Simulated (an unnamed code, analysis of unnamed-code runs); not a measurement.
# K4Br2O (I4/mmm), V_K hop (3.5 Å): attempt frequency at charge −1

Aim: the prefactor of a hop in K4Br2O (I4/mmm) (V_K hop (3.5 Å), charge −1) from the modes of the moving atom at the start and at the top of a path found beforehand. Model: a cell of 28 host atoms with 1 K taken out.

Program: the unnamed code. Level of theory: plane-wave PAW DFT, LDA; finite-difference force constants of the moving atom alone. Results are calculated unless marked as measured.

## 1. The starting structure

The cell holds 27 atoms: 15 K, 8 Br and 4 O. Its edges and angles: a = 9.977 Å, b = 9.977 Å, c = 8.716 Å, α = 106.6°, β = 106.6°, γ = 90.0°. It derives from K4Br2O (space group I4/mmm). Nearest the centre at fractional (0.586, 0.461, 0.845): K22 at 1.64 Å, O27 at 2.03 Å, K17 at 2.86 Å, K24 at 2.95 Å, Br25 at 3.13 Å, Br18 at 3.15 Å, K8 at 3.77 Å, K16 at 3.88 Å. The cell carries charge −1.

The cell's shortest repeat is 8.7 Å.

## 2. Vibrations of the moving atom at the start point

Harmonic transition-state theory takes the prefactor from the modes at the minimum and at the top. Only the moving atom is displaced, by 0.02 Å, which takes six displaced runs and a reference; the host's atoms are held.

File qm1.start.modes/input.yaml:

```yaml
crystal:
  lattice:
    - [0.0, -9.97680745, 0.0]
    - [9.97680745, 0.0, 0.0]
    - [-2.49420186, 2.49420186, 7.97065116]
  atoms:
    - { symbol: K, position: [0.08544001, 0.08636831, 0.31721512] }
    - { symbol: K, position: [0.24962618, 0.00091828, -0.00076004] }
    - { symbol: K, position: [0.00012402, 0.25044935, -0.00085106] }
    - { symbol: Br, position: [0.16257791, 0.16341368, 0.71189738] }
    - { symbol: Br, position: [0.31416162, 0.31506059, 0.27441295] }
    - { symbol: O, position: [0.00214268, 0.0030013, 0.00732503] }
    - { symbol: K, position: [0.08608798, 0.57059614, 0.30665242] }
    - { symbol: K, position: [0.24969496, 0.49075151, -0.0372686] }
    - { symbol: K, position: [0.42587992, 0.91621187, 0.68805211] }
    - { symbol: K, position: [0.00366604, 0.75430285, 0.01167515] }
    - { symbol: Br, position: [0.16571244, 0.69399426, 0.71063552] }
    - { symbol: Br, position: [0.31861785, 0.82470232, 0.28724533] }
    - { symbol: O, position: [0.00013846, 0.50021035, -0.00364773] }
    - { symbol: K, position: [0.56994118, 0.08679305, 0.30664994] }
    - { symbol: K, position: [0.75346021, 0.00450517, 0.01165644] }
    - { symbol: K, position: [0.91495354, 0.42673093, 0.68806617] }
    - { symbol: K, position: [0.48997485, 0.25067824, -0.03687986] }
    - { symbol: Br, position: [0.69320073, 0.16658557, 0.71069964] }
    - { symbol: Br, position: [0.82394526, 0.31957571, 0.28727763] }
    - { symbol: O, position: [0.49935948, 0.00102164, -0.00364424] }
    - { symbol: K, position: [0.56320591, 0.56462947, 0.33553627] }
    - { symbol: K, position: [0.73858821, 0.49918731, -0.00945674] }
    - { symbol: K, position: [0.92131271, 0.92209289, 0.69219566] }
    - { symbol: K, position: [0.49819515, 0.7393797, -0.00986556] }
    - { symbol: Br, position: [0.69587555, 0.69667387, 0.72776563] }
    - { symbol: Br, position: [0.82570984, 0.82686621, 0.28753063] }
    - { symbol: O, position: [0.50833123, 0.50926966, 0.04348361] }
  symmetry: { detect: false }
total_charge: -1
basis:
  ecutwfc: 420
  xc_grid: 2
hamiltonian:
  xc: lda
kpoints:
  mp_grid: { grid: [1, 1, 1], shift: [0.25, 0.25, 0.25] }
scf:
  occupations: { method: fixed }
  max_iter: 60
phonons:
  supercell: [1, 1, 1]
  displaced_sites: [21]
  amplitude: 0.02
```

On the command line:

```bash
dft run input.yaml --threads 4 --pin off --max-ram 7536MiB --backend cpu --events-out ev --progress --plain --runs-dir out
```

Numbers of over 12 decimals in the logs are rounded to 6 here.

Output:

```text
[... repeated set-up lines and file paths are left out, and long positions are rounded to six places ...]
Engine: dft, aarch64-unknown-linux-gnu
Pseudopotentials: kind: paw
Pseudopotential: K, paw, valence charge 9, recommended cutoff 420 eV (normal), K.paw
Pseudopotential: Br, paw, valence charge 7, recommended cutoff 420 eV (normal), Br.paw
Pseudopotential: O, paw, valence charge 6, recommended cutoff 420 eV (normal), O.paw
Functional definition: SPW92
  exchange = slater_x
  correlation = pw_c
Crystal: 27 atoms, lattice volume = 793.372 Å³
Basis set: ecut = 420 eV, 15519 PW (Γ), exchange–correlation on 144×144×120 points (8 copies of the dense FFT grid, shifted against one another)
Bands: 135, of which v1, the nominal top of the filled ones, is band 108 counted from 1 (107 counted from 0)
Symmetry: 1 space group operations
k-points: 1
Non-local potential: K, projectors of the file, l = 0: 3, l = 1: 2, l = 2: 2
Non-local potential: Br, projectors of the file, l = 0: 2, l = 1: 2, l = 2: 2
Non-local potential: O, projectors of the file, l = 0: 2, l = 1: 2, l = 2: 1
PAW form: soft (Blöchl's): semilocal exchange-correlation on the pseudo side does not see the compensation charge
PAW frozen core: K, regenerated for the run's functional, and the local potential with it (the file was generated under x = pbe(κ = 0.804, μ = 0.219515), c = pbe(β = 0.066725))
PAW frozen core: Br, regenerated for the run's functional, and the local potential with it (the file was generated under x = pbe(κ = 0.804, μ = 0.219515), c = pbe(β = 0.066725))
PAW frozen core: O, regenerated for the run's functional, and the local potential with it (the file was generated under x = pbe(κ = 0.804, μ = 0.219515), c = pbe(β = 0.066725))
PAW one-centre angular grid: K, 110 points (default); XC on 64 Gauss nodes
PAW one-centre angular grid: Br, 110 points (default); XC on 64 Gauss nodes
PAW one-centre angular grid: O, 110 points (default); XC on 64 Gauss nodes
Initial density: superposition of atomic densities (neutral atoms scaled as one to the charged cell's electrons: chi_scale 0, normalization atom), corrected by the library's trained network
Initial wavefunctions: pseudopotential atomic-orbital guess
Functional: x = slater, c = lda
SCF iter   1: F=—  HF=-46242.024696 eV  |F-HF|=—  |Δ(HF+E_count)|=         —  Δρ=1.18e-2  dr2=1.11e0  ethr=1.77e-3  ⟨swp⟩=5.0  Hψ=436  notcnv=0  defer=23
preconditioner: auto → Resta (q_TF=auto, 2.196 Å⁻¹)  ε∞=2.8  [insulator: Δε(μ)=1.794 eV  Ē_g=13.471 eV  n_scr=138 (ndim 8)  ℏωp=18.0 eV  f_vac=0.125  ε∞_Penn≈2.8]
SCF iter   2: F=—  HF=-46241.779184 eV  |F-HF|=—  |Δ(HF+E_count)|=   2.46e-1  Δρ=6.54e-3  dr2=3.26e-1  ethr=5.13e-4  ⟨swp⟩=2.0  Hψ=251  notcnv=0  defer=25
SCF iter   3: F=—  HF=-46241.715975 eV  |F-HF|=—  |Δ(HF+E_count)|=   6.32e-2  Δρ=3.13e-3  dr2=7.73e-2  ethr=1.51e-4  ⟨swp⟩=2.0  Hψ=200  notcnv=0  defer=25
SCF iter   4: F=—  HF=-46241.703157 eV  |F-HF|=—  |Δ(HF+E_count)|=   1.28e-2  Δρ=1.40e-3  dr2=1.77e-2  ethr=3.58e-5  ⟨swp⟩=2.0  Hψ=169  notcnv=0  defer=25
SCF iter   5: F=—  HF=-46241.700203 eV  |F-HF|=—  |Δ(HF+E_count)|=   2.95e-3  Δρ=5.86e-4  dr2=2.91e-3  ethr=8.20e-6  ⟨swp⟩=2.0  Hψ=199  notcnv=0  defer=25
SCF iter   6: F=—  HF=-46241.699728 eV  |F-HF|=—  |Δ(HF+E_count)|=   4.76e-4  Δρ=9.74e-5  dr2=1.03e-4  ethr=1.35e-6  ⟨swp⟩=2.0  Hψ=198  notcnv=0  defer=25
SCF iter   7: F=—  HF=-46241.699825 eV  |F-HF|=—  |Δ(HF+E_count)|=   9.73e-5  Δρ=3.03e-5  dr2=1.29e-5  ethr=4.75e-8  ⟨swp⟩=2.0  Hψ=150  notcnv=0  defer=22
SCF iter   8: F=—  HF=-46241.700585 eV  |F-HF|=—  |Δ(HF+E_count)|=   7.60e-4  Δρ=3.29e-5  dr2=8.73e-6  ethr=5.99e-9  ⟨swp⟩=3.0  Hψ=198  notcnv=0  defer=21
SCF iter   9: F=—  HF=-46241.700584 eV  |F-HF|=—  |Δ(HF+E_count)|=   1.04e-6  Δρ=9.26e-6  dr2=7.56e-7  ethr=4.04e-9  ⟨swp⟩=2.0  Hψ=197  notcnv=0  defer=21
SCF iter  10: F=—  HF=-46241.700584 eV  |F-HF|=—  |Δ(HF+E_count)|=   3.28e-7  Δρ=2.44e-6  dr2=8.29e-8  ethr=3.50e-10  ⟨swp⟩=2.0  Hψ=196  notcnv=0  defer=21
[...]
SCF 1 converged in 14 iterations: F = -46241.700584 eV  dr2 = 8.34e-11
  greatest PAW one-centre occupation: 0.985 electrons in one spin orbital (limit 2), on the K atom at site 2 (counted from 0), in its partial waves of l = 0
Initial density: handed on by an earlier stage of this run
Initial wavefunctions: those handed on with the density
[...]
SCF 2 converged in 9 iterations: F = -46241.700369 eV  dr2 = 9.56e-11
[...]
SCF 3 converged in 7 iterations: F = -46241.700284 eV  dr2 = 3.10e-11
[...]
SCF 4 converged in 10 iterations: F = -46241.699518 eV  dr2 = 1.43e-11
[...]
SCF 5 converged in 6 iterations: F = -46241.699608 eV  dr2 = 4.33e-11
[...]
SCF iter   9: F=—  HF=-46241.700464 eV  |F-HF|=—  |Δ(HF+E_count)|=  5.60e-10  Δρ=2.73e-7  dr2=5.74e-10  ethr=1.00e-12  ⟨swp⟩=5.0  Hψ=448  notcnv=0
SCF iter  10: F=-46241.700464 eV  HF=-46241.700464 eV  |F-HF|=7.28e-12  |Δ(HF+E_count)|=  8.73e-11  Δρ=4.71e-8  dr2=2.27e-11  ethr=1.00e-12  ⟨swp⟩=4.0  Hψ=443  notcnv=0
SCF 6 converged in 10 iterations: F = -46241.700464 eV  dr2 = 2.27e-11
iter 1 solved again at ethr=1.60e-9 eV; its pass at ethr=3.10e-3 eV (dr2=3.45e-6 eV) is discarded
SCF iter   1: F=—  HF=-46241.700288 eV  |F-HF|=—  |Δ(HF+E_count)|=         —  Δρ=1.22e-5  dr2=9.72e-7  ethr=1.60e-9  ⟨swp⟩=4.0  Hψ=494  notcnv=0  defer=21
SCF iter   2: F=—  HF=-46241.700288 eV  |F-HF|=—  |Δ(HF+E_count)|=   2.99e-7  Δρ=5.39e-6  dr2=1.81e-7  ethr=4.50e-10  ⟨swp⟩=2.0  Hψ=215  notcnv=0  defer=21
SCF iter   3: F=—  HF=-46241.700288 eV  |F-HF|=—  |Δ(HF+E_count)|=   3.08e-8  Δρ=3.64e-6  dr2=1.04e-7  ethr=8.36e-11  ⟨swp⟩=2.0  Hψ=215  notcnv=0  defer=21
SCF iter   4: F=—  HF=-46241.700288 eV  |F-HF|=—  |Δ(HF+E_count)|=   1.74e-8  Δρ=1.07e-6  dr2=7.97e-9  ethr=4.80e-11  ⟨swp⟩=2.0  Hψ=198  notcnv=0  defer=21
SCF iter   5: F=—  HF=-46241.700288 eV  |F-HF|=—  |Δ(HF+E_count)|=  3.78e-10  Δρ=2.83e-7  dr2=7.18e-10  ethr=3.69e-12  ⟨swp⟩=2.0  Hψ=214  notcnv=0  defer=21
SCF iter   6: F=—  HF=-46241.700288 eV  |F-HF|=—  |Δ(HF+E_count)|=  4.37e-11  Δρ=2.09e-7  dr2=3.43e-10  ethr=1.00e-12  ⟨swp⟩=2.0  Hψ=198  notcnv=0  defer=21
SCF iter   7: F=-46241.700288 eV  HF=-46241.700288 eV  |F-HF|=7.28e-12  |Δ(HF+E_count)|=  2.91e-11  Δρ=5.18e-8  dr2=2.39e-11  ethr=1.00e-12  ⟨swp⟩=3.0  Hψ=393  notcnv=0
SCF 7 converged in 7 iterations: F = -46241.700288 eV  dr2 = 2.39e-11
SCF converged after 14 iterations
Free energy (F): -46241.700584 eV
Harris-Foulkes:  -46241.700584 eV  (|F-HF|=5.82e-11)
Internal energy: -46241.700584 eV  (E = F + TS)
E sigma→0 (E₀):  -46241.700584 eV
Fermi energy:    4.171979 eV
--- Per-component energies (eV) ---
  E_band       = -1721.538664
  E_kinetic    = 5602.671332
  E_local      = -14285.075160  (includes V_loc(G=0)·N_el)
  E_nonlocal   = 1008.916427
  E_hartree    = 5173.329975
  E_xc         = -4396.172158
  E_vxc        = -3692.853569  (∫ρ·V_xc dr)
  E_paw        = -29013.920811  (= ΣΔE_a)
  E_vpaw       = -701.867725  (= ΣTr[D̂ρ^β])
  E_aug_tail   = 0.009727  (compensation charges beyond the density's cutoff)
  E_ewald      = -10337.362191
  E_core_change = 5.902275  (= ΣΔE_core)
  E_smearing   = -0.000000  (= −TS)
  E_closure    = -0.000000  (closes the sum)
  E_deformation_potential = -10.811809  (in the stress; not in F)
  Σ components = -46241.700584   (vs F -46241.700584, Δ=0.00e0)
--- Forces (eV/Å), atoms counted from 1 ---
  atom   1  K      0.00056586    -0.00027309    -0.00059303
  atom   2  K     -0.00049724     0.00084350     0.00038807
  [... 5 atoms left out ...]
  atom   8  K      0.00125790    -0.00187491    -0.00332333
  [... 4 atoms left out ...]
  atom  13  O     -0.00003188     0.00052267     0.00269040
  [... 2 atoms left out ...]
  atom  16  K     -0.00675224     0.00206948    -0.00155496
  atom  17  K      0.00202495    -0.00156950    -0.00373742
  atom  18  Br    -0.00339169     0.00392306     0.00118942
  [... 2 atoms left out ...]
  atom  21  K     -0.00067601     0.00003182     0.00669524
  atom  22  K      0.00213844    -0.00195841     0.00434546
  [... 1 atom left out ...]
  atom  24  K      0.00175941    -0.00235106     0.00444594
  atom  25  Br     0.00277280    -0.00223122     0.00040300
  [... 1 atom left out ...]
  atom  27  O     -0.00377570     0.00509178    -0.00466278
  max |Σ_I F_I| component: 2.59e-7 eV/Å
--- Band table (eV) ---
  k-point 0: bands = ["-25.9735", "-25.9722", "-25.8959", "-25.8958", [... 127 left out ...] "9.2259", "9.2637", "9.3408", "9.3891"]
--- Phonons: 6 displaced members + reference (amplitude 0.02 Å, Σ member SCF iterations 49) ---
  symmetry images taken by strict's conditions (phonons.symmetry_images: auto; settled by no image being taken that strict refuses)
  force constants formed among 1 of 27 sites (K 21); the other 26 at rest. The modes move the named sites alone.
  the frequencies, the zero-point energy and the sums are of the block with the acoustic sum rule laid on its rows. Row sums over every site: 4.4e-5 eV/Å² at the most
  transpose residual: 4.0e-4 eV/Å²
  largest component of a force at the reference: 4.3e-3 eV/Å on a named site, 8.2e-3 eV/Å on a site at rest
  frequencies among the named sites at Γ of the cell (cm⁻¹): 80.76 95.35 190.02
  unstable modes among the named sites: 0
  frequencies as built, with no sum rule (cm⁻¹): 80.76 95.35 190.02
  zero-point energy: 0.022697 eV/cell   skipped modes (ω ≤ 0): 0
  not written: the harmonic force-constant file, the file of eigenvectors (these modes' are written with the force constants), the density of states and the dispersion, which are of every site
```

It took 54 s on 4 threads of Arm Neoverse N1, shared host; peak memory 0.86 GiB; 3.4 min of CPU time.

Numbers from this step:

- free energy: -46241.7006 eV
- frequencies of moving atom: 80.76, 95.35, 190.0 cm⁻¹ (negative: imaginary)

The three modes are 81, 95 and 190 cm⁻¹: all real, a minimum for this atom with the others held.

## 3. Vibrations of the moving atom at the top of the path

The same at the top, where the mode along the path should be imaginary.

File qm1.top.modes/input.yaml:

```yaml
crystal:
  lattice:
    - [0.0, -9.97680745, 0.0]
    - [9.97680745, 0.0, 0.0]
    - [-2.49420186, 2.49420186, 7.97065116]
  atoms:
    - { symbol: K, position: [0.08271206, 0.08219326, 0.31838683] }
    - { symbol: K, position: [0.24255219, 0.00752197, 0.00718609] }
    - { symbol: K, position: [-0.03178612, 0.25754918, 0.00263906] }
[... 4 atom lines left out ...]
    - { symbol: K, position: [0.26664639, 0.49334578, 0.0305281] }
[... 1 atom line left out ...]
    - { symbol: K, position: [-0.02257746, 0.74718575, -0.00838387] }
[... 2 atom lines left out ...]
    - { symbol: O, position: [0.00934806, 0.5000186, -0.00588551] }
[... 2 atom lines left out ...]
    - { symbol: K, position: [0.96876407, 0.4257346, 0.69454504] }
    - { symbol: K, position: [0.49752786, 0.24917803, -0.00276194] }
    - { symbol: Br, position: [0.67321165, 0.13890836, 0.70450946] }
[... 2 atom lines left out ...]
    - { symbol: K, position: [0.64310897, 0.57790148, 0.29853341] }
    - { symbol: K, position: [0.59253511, 0.44551069, -0.22870853] }
[... 1 atom line left out ...]
    - { symbol: K, position: [0.47685825, 0.74195151, -0.01681946] }
    - { symbol: Br, position: [0.67839073, 0.71167183, 0.69093679] }
[... 1 atom line left out ...]
    - { symbol: O, position: [0.50986923, 0.50252349, 0.01052599] }
  symmetry: { detect: false }
total_charge: -1
basis:
  ecutwfc: 420
  xc_grid: 2
hamiltonian:
  xc: lda
kpoints:
  mp_grid: { grid: [1, 1, 1], shift: [0.25, 0.25, 0.25] }
scf:
  occupations: { method: fixed }
  max_iter: 60
phonons:
  supercell: [1, 1, 1]
  displaced_sites: [21]
  amplitude: 0.02
```

Output:

```text
[...]
Crystal: 27 atoms, lattice volume = 793.372 Å³
Basis set: ecut = 420 eV, 15519 PW (Γ), exchange–correlation on 144×144×120 points (8 copies of the dense FFT grid, shifted against one another)
Bands: 135, of which v1, the nominal top of the filled ones, is band 108 counted from 1 (107 counted from 0)
Symmetry: 1 space group operations
k-points: 1
[...]
SCF iter   1: F=—  HF=-46241.633423 eV  |F-HF|=—  |Δ(HF+E_count)|=         —  Δρ=1.19e-2  dr2=1.12e0  ethr=1.77e-3  ⟨swp⟩=5.0  Hψ=433  notcnv=0  defer=23
[...]
SCF iter  13: F=-46241.308501 eV  HF=-46241.308501 eV  |F-HF|=2.18e-10  |Δ(HF+E_count)|=  3.64e-10  Δρ=2.11e-7  dr2=3.54e-10  ethr=1.00e-12  ⟨swp⟩=3.0  Hψ=429  notcnv=0
SCF 1 converged in 13 iterations: F = -46241.308501 eV  dr2 = 3.54e-10
[...]
SCF iter   9: F=-46241.307767 eV  HF=-46241.307767 eV  |F-HF|=7.28e-12  |Δ(HF+E_count)|=  8.00e-11  Δρ=5.37e-8  dr2=2.68e-11  ethr=1.00e-12  ⟨swp⟩=4.0  Hψ=414  notcnv=0
SCF 2 converged in 9 iterations: F = -46241.307767 eV  dr2 = 2.68e-11
[...]
SCF iter   7: F=-46241.307920 eV  HF=-46241.307920 eV  |F-HF|=1.46e-11  |Δ(HF+E_count)|=  2.91e-11  Δρ=3.86e-8  dr2=9.85e-12  ethr=1.00e-12  ⟨swp⟩=5.0  Hψ=424  notcnv=0
SCF 3 converged in 7 iterations: F = -46241.307920 eV  dr2 = 9.85e-12
[...]
SCF iter  10: F=-46241.308165 eV  HF=-46241.308165 eV  |F-HF|=7.28e-12  |Δ(HF+E_count)|=  1.89e-10  Δρ=5.89e-8  dr2=3.28e-11  ethr=1.00e-12  ⟨swp⟩=4.0  Hψ=433  notcnv=0
SCF 4 converged in 10 iterations: F = -46241.308165 eV  dr2 = 3.28e-11
[...]
SCF iter   7: F=-46241.308077 eV  HF=-46241.308077 eV  |F-HF|=7.28e-12  |Δ(HF+E_count)|=  3.64e-11  Δρ=5.20e-8  dr2=2.43e-11  ethr=1.00e-12  ⟨swp⟩=3.0  Hψ=378  notcnv=0
SCF 5 converged in 7 iterations: F = -46241.308077 eV  dr2 = 2.43e-11
[...]
SCF iter  10: F=-46241.307959 eV  HF=-46241.307959 eV  |F-HF|=2.18e-11  |Δ(HF+E_count)|=  1.82e-10  Δρ=5.90e-8  dr2=3.21e-11  ethr=1.00e-12  ⟨swp⟩=4.0  Hψ=424  notcnv=0
SCF 6 converged in 10 iterations: F = -46241.307959 eV  dr2 = 3.21e-11
[...]
SCF iter   7: F=-46241.307945 eV  HF=-46241.307945 eV  |F-HF|=0.00e0  |Δ(HF+E_count)|=    0.00e0  Δρ=6.15e-8  dr2=3.15e-11  ethr=1.00e-12  ⟨swp⟩=4.0  Hψ=417  notcnv=0
SCF 7 converged in 7 iterations: F = -46241.307945 eV  dr2 = 3.15e-11
SCF converged after 13 iterations
Free energy (F): -46241.308501 eV
[...]
Internal energy: -46241.308501 eV  (E = F + TS)
E sigma→0 (E₀):  -46241.308501 eV
Fermi energy:    4.168584 eV
[...]
--- Forces (eV/Å), atoms counted from 1 ---
  atom   1  K     -0.00015395    -0.00000904     0.00178868
  atom   2  K      0.00193323    -0.00046683    -0.00202428
  [... 5 atoms left out ...]
  atom   8  K     -0.00243579    -0.00005604    -0.00272601
  [... 4 atoms left out ...]
  atom  13  O     -0.00046303     0.00141001     0.00280912
  [... 2 atoms left out ...]
  atom  16  K     -0.00099138    -0.00046915     0.00120479
  atom  17  K      0.00055293    -0.00107777    -0.00039763
  atom  18  Br    -0.00060095     0.00002595    -0.00033109
  [... 2 atoms left out ...]
  atom  21  K      0.00030806    -0.00060552     0.00145330
  atom  22  K     -0.00386290     0.00233076     0.00092312
  [... 1 atom left out ...]
  atom  24  K     -0.00029557     0.00227471    -0.00095275
  atom  25  Br     0.00277204    -0.00118434    -0.00039665
  [... 1 atom left out ...]
  atom  27  O      0.00111423    -0.00127589    -0.00194441
  max |Σ_I F_I| component: 1.38e-6 eV/Å
--- Band table (eV) ---
[...]
transpose residual: 5.3e-4 eV/Å²
[...]
frequencies among the named sites at Γ of the cell (cm⁻¹): -25.60 151.22 181.50
  unstable modes among the named sites: 1
  frequencies as built, with no sum rule (cm⁻¹): -25.60 151.22 181.50
  zero-point energy: 0.020626 eV/cell   skipped modes (ω ≤ 0): 1, of them read as no rigid motion or as one in doubt: 1 (1.000e0 modes/cell left out, lowest -25.60 cm⁻¹)
[...]
```

It took 53 s on 4 threads; peak memory 0.87 GiB; 3.4 min of CPU time.

Read from the output:

* free energy: -46241.3085 eV
* frequencies of moving atom: -25.60, 151.2, 181.5 cm⁻¹ (negative: imaginary)

The three modes are 26i, 151 and 182 cm⁻¹: one imaginary, a saddle of first order for this atom with the others held.

## 4. Attempt frequency and hop rate

Analysis of the runs above: harmonic transition-state theory from the moving atom's modes alone (Vineyard), LDA.

It gives:

```
attempt frequency : 1.598 THz
```

Hop rate against temperature:

| temperature (K) | hop rate (1/s) |
| --- | --- |
| 200 | 211 |
| 300 | 4.1e5 |
| 400 | 1.8e7 |
| 600 | 8.1e8 |
| 800 | 5.4e9 |
| 1000 | 1.7e10 |

## 5. Outcome

| Property | Result |
| --- | --- |
| attempt frequency (attempt frequency and hop rate) | 1.60 THz |

What this shows: The attempt frequency, the product of the three frequencies at the start over that of the two real ones at the top (Vineyard), is 1.6 THz. With the barrier of 0.39 eV it gives 8.1e+08 hops a second at 600 K along this one path; equivalent neighbouring sites multiply that. The host's atoms were held, though they move along the path too, so the prefactor is rough. What this leaves open: one k-point off the zone centre stands for the whole zone; periodic copies of the defect are only 8.7 Å apart.

[Logs are printed without paths, hosts, clocks, repeated set-up lines and the standing remarks that a program may print on its own settings, such as how far it seeks lower states.]

[Hosts, paths, dates, database ids (printed as entryN), source tags and the programs' standing remarks are cut or masked in the printed files.]
